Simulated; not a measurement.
# Ge (Germanium, Fd-3m): lattice thermal conductivity

Aim: the lattice thermal conductivity of Germanium against temperature, and which phonons carry it.

Main program and level: unnamed code; DFT PBEsol, scalar-relativistic, plane waves, PAW.

Report form: the programs' logs are mostly left out.

**1. Starting point**

The structure is cubic, space group Fd-3m (No. 227). The conventional cell has a = 5.658 Å, b = 5.658 Å, c = 5.658 Å, α = 90.00°, β = 90.00°, γ = 90.00°. Nearest to Ge lie 4 Ge at 2.45 Å.

**2. A first coarse run**

A cheap single point shows whether the cell is a metal or an insulator and how far it is from rest; that sets the k-mesh and the occupations of what follows.

Contents of input.yaml:

```yaml
crystal:
  lattice:
    - [0.0, 2.82891, 2.82891]
    - [2.82891, 0.0, 2.82891]
    - [2.82891, 2.82891, 0.0]
  atoms:
    - { symbol: Ge, position: [0.0, 0.0, 0.0] }
    - { symbol: Ge, position: [0.25, 0.25, 0.25] }
kpoints:
  mp_grid: { grid: [6, 6, 6] }
hamiltonian:
  xc: pbesol
scf:
  occupations: { method: gaussian, width: 0.1 }
output:
  forces: true
  stress: true
  eigenvalues: true
```

Run with:

```sh
$ dft run input.yaml --threads 16 --pin off --max-ram 30720MiB --backend cpu --events-out ev --progress --plain --runs-dir out
```

Run time: 0.5 s. Hardware: 16 threads of Arm Neoverse N1, shared host; peak memory 0.34 GiB.

Numbers from this step:

```
pressure          : 0.7185 GPa
volume per atom   : 22.64 Å³
gap on the k-mesh : 0 eV
```

The start is under 0.72 GPa at this level and looks like a metal on this mesh.

**3. Relaxation**

The vibrations must be taken about the equilibrium of this functional, not about the starting cell, so the structure is relaxed.

input.yaml, as its differences from that of step 2:

```diff
@@ -9,3 +9,3 @@
 kpoints:
-  mp_grid: { grid: [6, 6, 6] }
+  mp_grid: { grid: [14, 14, 14] }
 hamiltonian:
@@ -18 +18,6 @@
   eigenvalues: true
+relax:
+  adjacent_minimum: "off"
+  f_tol: 0.005
+  max_steps: 80
+  cell: { stress_tol: 0.05 }
```

Run time: 3.2 s. Hardware: 16 threads; peak memory 0.51 GiB.

Relaxation path:

| step | energy less that of the first step (eV) | largest force component (eV/Å) | pressure (GPa) | volume (Å³) |
| --- | --- | --- | --- | --- |
| 1 | 0.0000 | 0.0000 | 0.65 | 45.28 |
| 2 | -0.0008 | 0.0000 | 0.12 | 45.63 |
| 3 | -0.0008 | 0.0000 | 0.00 | 45.71 |
| 4* | -0.0009 | 0.0000 | 0.00 | 45.71 |

Relaxation steps marked * repeat the geometry before them on a plane-wave basis chosen anew for their cell, so energy and pressure can jump there.

The run keeps the 48 symmetry operations that it works with, so distortions that break them were not tested.

| conventional cell, symmetrised | before | after | change |
| --- | --- | --- | --- |
| a (Å) | 5.658 | 5.676 | +0.3 % |
| b (Å) | 5.658 | 5.676 | +0.3 % |
| c (Å) | 5.658 | 5.676 | +0.3 % |
| volume (Å³/atom) | 22.64 | 22.86 | +1.0 % |

The relaxed structure:

```xyz
2
Lattice="0.0000 2.8379 2.8379 2.8379 0.0000 2.8379 2.8379 2.8379 0.0000" Properties=species:S:1:pos:R:3 pbc="T T T"
Ge    0.0000    0.0000    0.0000
Ge    1.4189    1.4189    1.4189
```

Numbers from this step:

```
pressure        : 0.002386 GPa
volume per atom : 22.86 Å³
```

The relaxation ends with a pressure of 0.00 GPa.

**4. Tight relaxation**

The thresholds are tightened for a last relaxation ahead of the phonons, and where mesh or smearing change with them the cell follows.

Contents of input.yaml:

```yaml
crystal:
  lattice:
    - [0.0, 2.8378824029, 2.8378824029]
    - [2.8378824029, 0.0, 2.8378824029]
    - [2.8378824029, 2.8378824029, 0.0]
  atoms:
    - { symbol: Ge, position: [0.0, 0.0, 0.0] }
    - { symbol: Ge, position: [0.25, 0.25, 0.25] }
kpoints:
  mp_grid: { grid: [15, 15, 15] }
hamiltonian:
  xc: pbesol
scf:
  occupations: { method: methfessel_paxton, width: 0.2 }
output:
  forces: true
  stress: true
  eigenvalues: true
relax:
  adjacent_minimum: "off"
  f_tol: 0.001
  max_steps: 60
  cell: { stress_tol: 0.01 }
```

It took 2.2 s on 16 threads; peak memory 0.52 GiB; 23 s of CPU time.

Little changed from the start: no atom moved by 0.005 Å and no cell edge by 0.1 %.

Numbers from this step:

```yaml
pressure: 0.002346 GPa
```

The residual pressure is 0.0023 GPa, small enough for phonons.

**5. A first try at the third-order batch**

This batch did not finish: the script that drives the runs cut it off, as soon as it could not fit the time left for it.

input.yaml, the sections that differ from step 4:

```yaml
kpoints:
  mp_grid: { grid: [12, 12, 12] }
output:
  eigenvalues: true
phonons:
  method: fd
  qmesh: [6, 6, 6]
  temperatures: { t_max: 1000, t_step: 50 }
  qpath:
    path:
      - [[0.0, 0.0, 0.0], [0.5, 0.0, 0.5], [0.625, 0.25, 0.625]]
      - [[0.375, 0.375, 0.75], [0.0, 0.0, 0.0], [0.5, 0.5, 0.5], [0.5, 0.25, 0.75], [0.5, 0.0, 0.5]]
    npoints: 10
  third_order: { supercell: [3, 3, 3], pair_cutoff: 4.163 }
  lattice_thermal_conductivity:
    qmesh: [19, 19, 19]
    temperatures: [50.0, 100.0, 150.0, 200.0, 300.0, 400.0, 500.0, 600.0, 800.0, 1000.0]
    isotope_mass_variance: [{ species: Ge, variance: 0.0005867 }]
  dielectric: false
# crystal, hamiltonian, scf: as in step 4
# relax: removed
```

Run time: 44 min. Hardware: 16 threads.

The run was cut off at the time limit after its SCF cycle had converged; no result of it is taken.

**6. Outcome**

```
conductivity : not obtained on sound settings
```

**Reading.** No conductivity was obtained: the third-order run did not finish in the time allowed.

[Logs are printed without paths, hosts, clocks, repeated set-up lines and the standing remarks that a program may print on its own settings, such as how far it seeks lower states.]

[Hosts, paths, dates, database ids (printed as entryN), source tags and the programs' standing remarks are cut or masked in the printed files.]

[A step with changed settings may run another functional than the one named; its input shows which.]

[Pressures of single members of a volume series are the stress at the run's cutoff; with an incomplete basis they can lie off −dE/dV of the same runs, and they are not shown converged.]
